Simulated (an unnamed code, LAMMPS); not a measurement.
## Glassy 40SiO2-28Al2O3-16Li2O-16SrO (mol %) (85 atoms) in motion

Wanted: a short trajectory of glassy 40SiO2-28Al2O3-16Li2O-16SrO (mol %) (85 atoms) with its pair distributions.

Program: the unnamed code. Level of theory: Kohn-Sham DFT, PBE, PAW (set soft_2), plane waves. Results are calculated unless marked as measured.

**1. The structure**

The cell holds 85 atoms: 10 Si, 14 Al, 8 Li, 4 Sr and 49 O. Cell: a = 9.957 Å, b = 9.957 Å, c = 9.957 Å, α = 90.0°, β = 90.0°, γ = 90.0°. 85 atoms (10 Si, 14 Al, 8 Li, 4 Sr, 49 O) placed at random at 3.11 g/cm³, melted at 4000 K for 10 ps at fixed volume with the Morse and Coulomb pair potential with partial charges (Pedone, Malavasi, Menziani, Cormack and Segre, J. Phys. Chem. B 110, 11780 (2006)). Quenched from 4000 K to 300 K at 6 K/ps and fixed volume, held 5 ps, then minimised at fixed cell.

Before any run, some limits are plain. The quench rate of 6 K/ps far exceeds what a furnace or splat quench reaches, so expect more defects and frozen-in strain than in a real sample. The network of bonds at the start is that of the classical potential that made the cell, and needn't be the one that DFT or experiment would give. Sampling is at Γ alone, for a cell whose shortest periodic width is 10 Å.

**2. How the cell was made**

A classical potential makes the cell.

This step: classical MD, Morse and Coulomb pair potential with partial charges (Pedone, Malavasi, Menziani, Cormack and Segre, J. Phys. Chem. B 110, 11780 (2006)) (LAMMPS 22 Jul 2025 - Update 4).

File in.lmp:

```
# melt-quench of Si10Al14Li8Sr4O49
units metal
atom_style charge
boundary p p p
region box block 0 9.9565 0 9.9565 0 9.9565
create_box 5 box
mass 1 28.0850   # Si
mass 2 26.9815   # Al
mass 3 6.9400   # Li
mass 4 87.6200   # Sr
mass 5 15.9990   # O
create_atoms 1 random 10 433863 NULL overlap 1.5 maxtry 2000
create_atoms 2 random 14 433870 NULL overlap 1.5 maxtry 2000
create_atoms 3 random 8 433877 NULL overlap 1.5 maxtry 2000
create_atoms 4 random 4 433884 NULL overlap 1.5 maxtry 2000
create_atoms 5 random 49 433891 NULL overlap 1.5 maxtry 2000
pair_style hybrid/overlay pedone 5.5 coul/long 8.0
pair_coeff * * coul/long
pair_coeff 1 5 pedone 0.340554 2.006700 2.100000 1   # Si-O
pair_coeff 2 5 pedone 0.361581 1.900442 2.164818 0.9   # Al-O
pair_coeff 3 5 pedone 0.001114 3.429506 2.681360 1   # Li-O
pair_coeff 4 5 pedone 0.019623 1.886000 3.328330 3   # Sr-O
pair_coeff 5 5 pedone 0.042395 1.379316 3.618701 22   # O-O
set type 1 charge 2.4
set type 2 charge 1.8
set type 3 charge 0.6
set type 4 charge 1.2
set type 5 charge -1.2
kspace_style pppm 1.0e-4
neigh_modify delay 0 every 1 check yes
thermo_style custom step time temp pe press density
thermo_modify norm yes
timestep 0.002
thermo 100
# [... 18 lines left out ...]
thermo 1250
fix md all nvt temp 300 300 0.2
run 2500 post no
unfix md
thermo 100
min_style cg
minimize 0 1e-3 2000 20000
write_dump all custom glass.dump id type xs ys zs modify sort id
```

Started as:

```console
$ lmp -in in.lmp -log none -nocite
```

Numbers of over 12 decimals in the logs are rounded to 6 here.

Output:

```text
LAMMPS (22 Jul 2025 - Update 4)
Created orthogonal box = (0 0 0) to (9.9565 9.9565 9.9565)
Created 10 atoms
Created 14 atoms
Created 8 atoms
Created 4 atoms
Created 49 atoms
PPPM initialization ...
  G vector (1/distance) = 0.37385585
  grid = 10 10 10
  estimated relative force accuracy = 8.184063e-05
   Step          Time           Temp          PotEng         Press         Density
         0   0              0             -3.8968555      676781.9       3.109985
        96   0.192          0             -12.997526      10702.763      3.109985
Minimization stats:
[... 37 lines left out ...]
    316250   632.5          309.58214     -13.077855      15378.377      3.109985
    316833   633.666        303.27325     -13.075006      13944.797      3.109985
   Step          Time           Temp          PotEng         Press         Density
    316833   633.666        303.27325     -13.075006      13944.797      3.109985
    316851   633.702        303.27325     -13.110902      10895.864      3.109985
Minimization stats:
  Stopping criterion = linesearch alpha is zero
  Energy initial, next-to-last, final =
     -13.0750063537995   -13.110902243405   -13.110902243405
  Force two-norm initial, final = 11.051841 0.38558927
  Iterations, force evaluations = 18 69
```

**3. Dynamics at 600 K**

A Nosé–Hoover thermostat steers the temperature while disturbing the dynamics little. The time step is 1.0 fs.

File input.yaml:

```yaml
crystal:
  lattice:
    - [9.9565, 0.0, 0.0]
    - [0.0, 9.9565, 0.0]
    - [0.0, 0.0, 9.9565]
  atoms:
    - { symbol: Si, position: [0.70318, 0.00438, 0.12204] }
    - { symbol: Si, position: [0.03904, 0.25425, 0.64855] }
    - { symbol: Si, position: [0.03449, 0.84094, 0.54625] }
    - { symbol: Si, position: [0.03227, 0.81567, 0.8567] }
    - { symbol: Si, position: [0.09513, 0.23899, 0.35449] }
    - { symbol: Si, position: [0.75338, 0.2149, 0.75853] }
    - { symbol: Si, position: [0.3478, 0.92012, 0.53486] }
    - { symbol: Si, position: [0.33739, 0.6113, 0.2774] }
    - { symbol: Si, position: [0.34484, 0.37791, 0.05659] }
    - { symbol: Si, position: [0.35285, 0.20532, 0.6769] }
    - { symbol: Al, position: [0.74384, 0.74498, 0.92797] }
    - { symbol: Al, position: [0.6711, 0.42484, 0.99432] }
    - { symbol: Al, position: [0.92868, 0.54612, 0.58321] }
    - { symbol: Al, position: [0.90816, 0.41859, 0.15448] }
    - { symbol: Al, position: [0.59079, 0.94017, 0.83458] }
    - { symbol: Al, position: [0.42086, 0.61906, 0.59264] }
    - { symbol: Al, position: [0.70932, 0.34486, 0.4612] }
    - { symbol: Al, position: [0.69146, 0.6704, 0.65735] }
    - { symbol: Al, position: [0.2576, 0.59977, 0.85722] }
    - { symbol: Al, position: [0.31893, 0.88996, 0.96652] }
    - { symbol: Al, position: [0.61197, 0.2675, 0.23071] }
    - { symbol: Al, position: [0.4723, 0.87195, 0.24298] }
    - { symbol: Al, position: [0.3247, 0.10816, 0.21161] }
    - { symbol: Al, position: [0.3961, 0.36121, 0.3992] }
    - { symbol: Li, position: [0.46904, 0.1501, 0.96406] }
    - { symbol: Li, position: [0.54688, 0.3761, 0.71317] }
    - { symbol: Li, position: [0.97378, 0.50233, 0.82922] }
    - { symbol: Li, position: [0.20599, 0.47578, 0.55709] }
    - { symbol: Li, position: [0.88427, 0.08576, 0.33497] }
    - { symbol: Li, position: [0.06997, 0.55973, 0.03565] }
    - { symbol: Li, position: [0.49795, 0.63086, 0.03621] }
    - { symbol: Li, position: [0.05725, 0.60319, 0.34054] }
    - { symbol: Sr, position: [0.6916, 0.98797, 0.50361] }
    - { symbol: Sr, position: [0.02318, 0.85095, 0.19996] }
    - { symbol: Sr, position: [0.70902, 0.62849, 0.29367] }
    - { symbol: Sr, position: [0.04771, 0.16556, 0.98976] }
    - { symbol: O, position: [0.66182, 0.89989, 0.00227] }
    - { symbol: O, position: [0.03098, 0.41537, 0.64589] }
    - { symbol: O, position: [0.00012, 0.86285, 0.70658] }
    - { symbol: O, position: [0.29562, 0.22647, 0.07458] }
    - { symbol: O, position: [0.39877, 0.93477, 0.38301] }
    - { symbol: O, position: [0.938, 0.58609, 0.19126] }
    - { symbol: O, position: [0.70399, 0.27017, 0.61636] }
    - { symbol: O, position: [0.16607, 0.11069, 0.28541] }
    - { symbol: O, position: [0.71959, 0.74317, 0.50984] }
    - { symbol: O, position: [0.14353, 0.91299, 0.93326] }
    - { symbol: O, position: [0.18696, 0.21054, 0.69481] }
    - { symbol: O, position: [0.4266, 0.24772, 0.80535] }
    - { symbol: O, position: [0.6144, 0.13612, 0.10422] }
    - { symbol: O, position: [0.57215, 0.40783, 0.36506] }
    - { symbol: O, position: [0.94941, 0.92175, 0.44081] }
    - { symbol: O, position: [0.43079, 0.96988, 0.86939] }
    - { symbol: O, position: [0.20957, 0.69617, 0.25498] }
    - { symbol: O, position: [0.38174, 0.05951, 0.60778] }
    - { symbol: O, position: [0.43684, 0.21437, 0.29035] }
    - { symbol: O, position: [0.90232, 0.8035, 0.94586] }
    - { symbol: O, position: [0.46534, 0.69891, 0.22717] }
    - { symbol: O, position: [0.40237, 0.31164, 0.56535] }
    - { symbol: O, position: [0.96204, 0.40108, 0.99274] }
    - { symbol: O, position: [0.01817, 0.20488, 0.4945] }
    - { symbol: O, position: [0.2088, 0.34142, 0.39958] }
    - { symbol: O, position: [0.5018, 0.39859, 0.03845] }
    - { symbol: O, position: [0.36426, 0.95535, 0.12807] }
    - { symbol: O, position: [0.0245, 0.67863, 0.51932] }
    - { symbol: O, position: [0.83144, 0.46518, 0.4656] }
    - { symbol: O, position: [0.68575, 0.60067, 0.99245] }
    - { symbol: O, position: [0.63935, 0.92101, 0.2472] }
    - { symbol: O, position: [0.56903, 0.55428, 0.64459] }
    - { symbol: O, position: [0.85667, 0.03396, 0.13457] }
    - { symbol: O, position: [0.19121, 0.88608, 0.53922] }
    - { symbol: O, position: [0.65763, 0.78964, 0.77999] }
    - { symbol: O, position: [0.73748, 0.38034, 0.15378] }
    - { symbol: O, position: [0.09775, 0.66949, 0.86234] }
    - { symbol: O, position: [0.33127, 0.4688, 0.2001] }
    - { symbol: O, position: [0.83823, 0.60006, 0.72058] }
    - { symbol: O, position: [0.42832, 0.79492, 0.5927] }
    - { symbol: O, position: [0.91983, 0.19965, 0.74423] }
    - { symbol: O, position: [0.00049, 0.30612, 0.24817] }
    - { symbol: O, position: [0.71991, 0.19826, 0.35754] }
    - { symbol: O, position: [0.69015, 0.06827, 0.77596] }
    - { symbol: O, position: [0.29759, 0.57374, 0.69848] }
    - { symbol: O, position: [0.25597, 0.4618, 0.9585] }
    - { symbol: O, position: [0.36183, 0.57036, 0.43167] }
    - { symbol: O, position: [0.35139, 0.72053, 0.94628] }
    - { symbol: O, position: [0.7132, 0.32099, 0.86679] }
kpoints:
  mp_grid: { grid: [1, 1, 1] }
hamiltonian:
  xc: pbe
scf:
  occupations: { method: fixed }
output:
  forces: true
md:
  timestep: 1.0
  n_steps: 355
  ensemble: nvt_nose_hoover
  temperature: 600
  initial_velocities: maxwell_boltzmann
  seed: 4624
```

Started as:

```console
$ dft run input.yaml --threads 4 --pin off --max-ram 8192MiB --backend cpu --events-out ev --progress --plain --runs-dir out
```

Output:

```text
Warning: md: disabling space-group detection — thermal motion breaks the input geometry's symmetry, so no spatial operation reduces the k-mesh or symmetrises the density; time reversal is kept, so that k and −k are solved as one point where they differ and the mesh holds both, and exact exchange and, on two spinor components, a DFT+U term hold to it where the run has them: [...]
Engine: dft, aarch64-unknown-linux-gnu
Pseudopotentials: kind: paw
Pseudopotential: Si, paw, valence charge 4, recommended cutoff 420 eV (normal), Si.paw
Pseudopotential: Al, paw, valence charge 3, recommended cutoff 420 eV (normal), Al.paw
Pseudopotential: Li, paw, valence charge 3, recommended cutoff 420 eV (normal), Li.paw
Pseudopotential: Sr, paw, valence charge 10, recommended cutoff 420 eV (normal), Sr.paw
Pseudopotential: O, paw, valence charge 6, recommended cutoff 420 eV (normal), O.paw
[... 5 lines on functional and potentials left out ...]
Crystal: 85 atoms, lattice volume = 987.007 Å³
Basis set: ecut = 420 eV, 19309 PW (Γ), exchange–correlation on 144×144×144 points (8 copies of the dense FFT grid, shifted against one another)
Bands: 305, of which v1, the nominal top of the filled ones, is band 220 counted from 1 (219 counted from 0)
Symmetry: 1 space group operations
k-points: 1
[... 11 lines on functional and potentials left out ...]
Initial density: superposition of atomic densities (neutral atoms: chi_scale 0, normalization atom), corrected by the library's trained network
Initial wavefunctions: pseudopotential atomic-orbital guess
Functional: x = pbe(κ = 0.804, μ = 0.219515), c = pbe(β = 0.066725)
SCF iter   1: F=—  HF=-57609.658621 eV  |F-HF|=—  |Δ(HF+E_count)|=         —  Δρ=2.09e-3  dr2=6.00e-2  ethr=1.77e-3  ⟨swp⟩=7.0  Hψ=1076  notcnv=0  defer=81
preconditioner: auto → Resta (q_TF=auto, 2.385 Å⁻¹)  ε∞=3.2  [insulator: Δε(μ)=3.411 eV  Ē_g=16.126 eV  n_scr=250 (ndim 8)  ℏωp=24.1 eV  f_vac=0.041  ε∞_Penn≈3.2]
SCF iter   2: F=—  HF=-57609.667921 eV  |F-HF|=—  |Δ(HF+E_count)|=   9.30e-3  Δρ=1.15e-3  dr2=1.45e-2  ethr=1.36e-5  ⟨swp⟩=3.0  Hψ=471  notcnv=0  defer=83
SCF iter   3: F=—  HF=-57609.669375 eV  |F-HF|=—  |Δ(HF+E_count)|=   1.45e-3  Δρ=5.05e-4  dr2=4.57e-3  ethr=3.30e-6  ⟨swp⟩=3.0  Hψ=387  notcnv=0  defer=64
automatic band count: iteration 3 solves 286 bands in place of 305: the levels show a gap, and the empty bands left out lie too high to hold charge; the band table lists the bands solved (type scf.n_extra_bands for more)
SCF iter   4: F=—  HF=-57609.669638 eV  |F-HF|=—  |Δ(HF+E_count)|=   2.63e-4  Δρ=1.80e-4  dr2=3.07e-4  ethr=1.04e-6  ⟨swp⟩=3.0  Hψ=392  notcnv=0  defer=64
SCF iter   5: F=—  HF=-57609.669691 eV  |F-HF|=—  |Δ(HF+E_count)|=   5.31e-5  Δρ=9.59e-5  dr2=7.74e-5  ethr=6.98e-8  ⟨swp⟩=2.0  Hψ=403  notcnv=0  defer=64
SCF iter   6: F=—  HF=-57609.671104 eV  |F-HF|=—  |Δ(HF+E_count)|=   1.41e-3  Δρ=2.99e-5  dr2=7.76e-6  ethr=1.76e-8  ⟨swp⟩=3.0  Hψ=506  notcnv=0  defer=64
SCF iter   7: F=—  HF=-57609.671107 eV  |F-HF|=—  |Δ(HF+E_count)|=   2.49e-6  Δρ=1.12e-5  dr2=1.11e-6  ethr=1.76e-9  ⟨swp⟩=3.0  Hψ=403  notcnv=0  defer=64
SCF iter   8: F=—  HF=-57609.671108 eV  |F-HF|=—  |Δ(HF+E_count)|=   6.56e-7  Δρ=6.11e-6  dr2=3.13e-7  ethr=2.52e-10  ⟨swp⟩=2.0  Hψ=403  notcnv=0  defer=64
SCF iter   9: F=-57609.671108 eV  HF=-57609.671108 eV  |F-HF|=1.50e-8  |Δ(HF+E_count)|=   9.18e-8  Δρ=1.38e-6  dr2=1.86e-8  ethr=1.93e-11  ⟨swp⟩=3.0  Hψ=923  notcnv=0
SCF 1 converged in 9 iterations: F = -57609.671108 eV  dr2 = 1.86e-8
  greatest PAW one-centre occupation: 1.000 electrons in one spin orbital (limit 2), on the Li atom at site 31 (counted from 0), in its partial waves of l = 0
md step     0: t =     0.00 fs  T =   600.0 K  F+E_penalty+E_count = -57609.67110768 eV  E_kin = 6.514704 eV  conserved = -57603.15640373 eV  (9 SCF iters)
[... from here on, the SCF cycles and remarks between the steps are left out ...]
md step     1: t =     1.00 fs  T =   597.5 K  F+E_penalty+E_count = -57609.64417117 eV  E_kin = 6.487779 eV  conserved = -57603.15639237 eV  (8 SCF iters)
md step     2: t =     2.00 fs  T =   590.7 K  F+E_penalty+E_count = -57609.56962789 eV  E_kin = 6.413903 eV  conserved = -57603.15573295 eV  (8 SCF iters)
md step     3: t =     3.00 fs  T =   580.6 K  F+E_penalty+E_count = -57609.45848724 eV  E_kin = 6.303968 eV  conserved = -57603.15455477 eV  (8 SCF iters)
md step     4: t =     4.00 fs  T =   568.9 K  F+E_penalty+E_count = -57609.32970122 eV  E_kin = 6.176659 eV  conserved = -57603.15314525 eV  (8 SCF iters)
md step     5: t =     5.00 fs  T =   557.6 K  F+E_penalty+E_count = -57609.20572511 eV  E_kin = 6.054085 eV  conserved = -57603.15187272 eV  (4 SCF iters)
md step     6: t =     6.00 fs  T =   548.6 K  F+E_penalty+E_count = -57609.10678272 eV  E_kin = 5.956155 eV  conserved = -57603.15107218 eV  (4 SCF iters)
md step     7: t =     7.00 fs  T =   543.0 K  F+E_penalty+E_count = -57609.04566363 eV  E_kin = 5.895485 eV  conserved = -57603.15093336 eV  (3 SCF iters)
md step     8: t =     8.00 fs  T =   541.0 K  F+E_penalty+E_count = -57609.02481403 eV  E_kin = 5.874550 eV  conserved = -57603.15143764 eV  (4 SCF iters)
md step     9: t =     9.00 fs  T =   542.1 K  F+E_penalty+E_count = -57609.03657864 eV  E_kin = 5.885900 eV  conserved = -57603.15238689 eV  (3 SCF iters)
md step    10: t =    10.00 fs  T =   544.8 K  F+E_penalty+E_count = -57609.06618448 eV  E_kin = 5.915052 eV  conserved = -57603.15349094 eV  (8 SCF iters)
md step    11: t =    11.00 fs  T =   547.5 K  F+E_penalty+E_count = -57609.09617966 eV  E_kin = 5.944840 eV  conserved = -57603.15446152 eV  (4 SCF iters)
md step    12: t =    12.00 fs  T =   548.9 K  F+E_penalty+E_count = -57609.11087207 eV  E_kin = 5.959777 eV  conserved = -57603.15508810 eV  (4 SCF iters)
md step    13: t =    13.00 fs  T =   547.9 K  F+E_penalty+E_count = -57609.09964401 eV  E_kin = 5.949339 eV  conserved = -57603.15527301 eV  (3 SCF iters)
md step    14: t =    14.00 fs  T =   544.3 K  F+E_penalty+E_count = -57609.05856970 eV  E_kin = 5.909579 eV  conserved = -57603.15503364 eV  (4 SCF iters)
md step    15: t =    15.00 fs  T =   538.1 K  F+E_penalty+E_count = -57608.99025703 eV  E_kin = 5.842997 eV  conserved = -57603.15448064 eV  (4 SCF iters)
md step    16: t =    16.00 fs  T =   530.2 K  F+E_penalty+E_count = -57608.90222187 eV  E_kin = 5.756946 eV  conserved = -57603.15377961 eV  (3 SCF iters)
md step    17: t =    17.00 fs  T =   521.4 K  F+E_penalty+E_count = -57608.80439340 eV  E_kin = 5.661192 eV  conserved = -57603.15310439 eV  (4 SCF iters)
md step    18: t =    18.00 fs  T =   512.6 K  F+E_penalty+E_count = -57608.70647078 eV  E_kin = 5.565304 eV  conserved = -57603.15259422 eV  (3 SCF iters)
md step    19: t =    19.00 fs  T =   504.4 K  F+E_penalty+E_count = -57608.61580008 eV  E_kin = 5.476568 eV  conserved = -57603.15232215 eV  (3 SCF iters)
md step    20: t =    20.00 fs  T =   497.2 K  F+E_penalty+E_count = -57608.53620711 eV  E_kin = 5.398825 eV  conserved = -57603.15228738 eV  (8 SCF iters)
md step    21: t =    21.00 fs  T =   491.1 K  F+E_penalty+E_count = -57608.46789791 eV  E_kin = 5.332346 eV  conserved = -57603.15243515 eV  (4 SCF iters)
md step    22: t =    22.00 fs  T =   485.8 K  F+E_penalty+E_count = -57608.40823667 eV  E_kin = 5.274589 eV  conserved = -57603.15268184 eV  (4 SCF iters)
md step    23: t =    23.00 fs  T =   480.9 K  F+E_penalty+E_count = -57608.35303598 eV  E_kin = 5.221467 eV  conserved = -57603.15293702 eV  (4 SCF iters)
[...]
md step   348: t =   348.00 fs  T =   623.3 K  F+E_penalty+E_count = -57606.87663439 eV  E_kin = 6.767744 eV  conserved = -57603.15020808 eV  (3 SCF iters)
md step   349: t =   349.00 fs  T =   622.1 K  F+E_penalty+E_count = -57606.85601496 eV  E_kin = 6.754472 eV  conserved = -57603.15012452 eV  (3 SCF iters)
md step   350: t =   350.00 fs  T =   618.8 K  F+E_penalty+E_count = -57606.81237891 eV  E_kin = 6.718316 eV  conserved = -57603.14983225 eV  (8 SCF iters)
md step   351: t =   351.00 fs  T =   613.7 K  F+E_penalty+E_count = -57606.75015877 eV  E_kin = 6.663680 eV  conserved = -57603.14934657 eV  (4 SCF iters)
md step   352: t =   352.00 fs  T =   607.7 K  F+E_penalty+E_count = -57606.67677476 eV  E_kin = 6.597929 eV  conserved = -57603.14871831 eV  (4 SCF iters)
md step   353: t =   353.00 fs  T =   601.5 K  F+E_penalty+E_count = -57606.60184467 eV  E_kin = 6.530609 eV  conserved = -57603.14802707 eV  (3 SCF iters)
md step   354: t =   354.00 fs  T =   596.1 K  F+E_penalty+E_count = -57606.53596660 eV  E_kin = 6.472242 eV  conserved = -57603.14736528 eV  (4 SCF iters)
md step   355: t =   355.00 fs  T =   592.5 K  F+E_penalty+E_count = -57606.48927921 eV  E_kin = 6.432907 eV  conserved = -57603.14681954 eV  (8 SCF iters)
SCF converged after 8 iterations
Free energy (F): -57606.489279 eV
Harris-Foulkes:  -57606.489279 eV  (|F-HF|=2.34e-9)
Internal energy: -57606.489279 eV  (E = F + TS)
E sigma→0 (E₀):  -57606.489279 eV
Fermi energy:    5.320106 eV
--- Per-component energies (eV) ---
  E_band       = -1760.673973
  E_kinetic    = 10700.185981
  E_local      = -24259.333612  (includes V_loc(G=0)·N_el)
  E_nonlocal   = 3273.952927
  E_hartree    = 8489.253163
  E_xc         = -5564.209691
  E_vxc        = -6326.067410  (∫ρ·V_xc dr)
  E_paw        = -30397.013626  (= ΣΔE_a)
  E_vpaw       = -2128.042254  (= ΣTr[D̂ρ^β])
  E_aug_tail   = 0.123340  (compensation charges beyond the density's cutoff)
  E_ewald      = -19849.447762
  E_smearing   = -0.000000  (= −TS)
  E_closure    = 0.000000  (closes the sum)
  Σ components = -57606.489279   (vs F -57606.489279, Δ=0.00e0)
--- Forces (eV/Å), atoms counted from 1 ---
  atom   1  Si    -0.64096121     0.42501354     1.93758856
  atom   2  Si     0.71509414    -0.32773892     1.19338174
  atom   3  Si    -0.19206599    -0.94803471     1.68600541
  atom   4  Si    -0.53609534     0.17184922    -1.51662138
  atom   5  Si    -1.37168707     0.75475573    -2.64303458
  atom   6  Si    -1.40175857     2.51144754     1.77037144
  atom   7  Si    -0.45154073    -1.68559051     1.20171486
  atom   8  Si     1.01967686    -0.90687345     0.91541332
  atom   9  Si     1.31727970    -1.32911503     1.53062853
  atom  10  Si     1.55138089    -0.23825339     0.13123906
  atom  11  Al     1.59294374     0.31203610     0.52179008
  atom  12  Al    -0.44275107     1.25893911     0.43790700
  atom  13  Al     0.68273731     0.62816118     0.33442254
  atom  14  Al    -0.60386545    -2.66385313     0.67614435
[...]
atom  84  O     -0.67655016     1.48404573     0.49774187
  atom  85  O      0.36690223    -2.09190159    -0.99485496
  max |Σ_I F_I| component: 7.41e-5 eV/Å
--- MD trajectory: 355 steps, t = 0.0 → 355.0 fs ---
  final state: T = 592.5 K   F+E_penalty+E_count = -57606.48927921 eV   E_kin = 6.432907 eV
  conserved energy: peak-to-peak 9.584e-3 eV (1.128e-4 eV/atom) over 355.0 fs
```

The job ended after 26 min (4 threads of Arm Neoverse V1, shared host; peak memory 1.2 GiB).

The program notes that it switched symmetry off.

Rows from the run:

```csv
time (fs),T (K),potential (meV/atom),conserved (meV/atom)
0.0,600,0.0,0.00
24.0,476,16.2,0.04
47.0,491,15.7,0.04
71.0,476,20.7,0.04
95.0,491,23.6,0.05
118.0,565,18.2,0.07
142.0,527,26.3,0.06
166.0,553,25.5,0.08
189.0,564,26.1,0.09
213.0,610,21.9,0.04
237.0,612,23.8,0.07
260.0,543,34.8,0.09
284.0,586,31.9,0.09
308.0,605,31.7,0.09
331.0,618,32.1,0.06
355.0,592,37.4,0.11
```

Mean square displacement from the first frame to the last: Si 0.063 Å², Al 0.086 Å², Li 0.43 Å², Sr 0.22 Å², O 0.19 Å².

(Part 1 of 3 ends here.)

[Logs are printed without paths, hosts, clocks, repeated set-up lines and the standing remarks that a program may print on its own settings, such as how far it seeks lower states.]

[Hosts, paths, dates, database ids (printed as entryN), source tags and the programs' standing remarks are cut or masked in the printed files.]
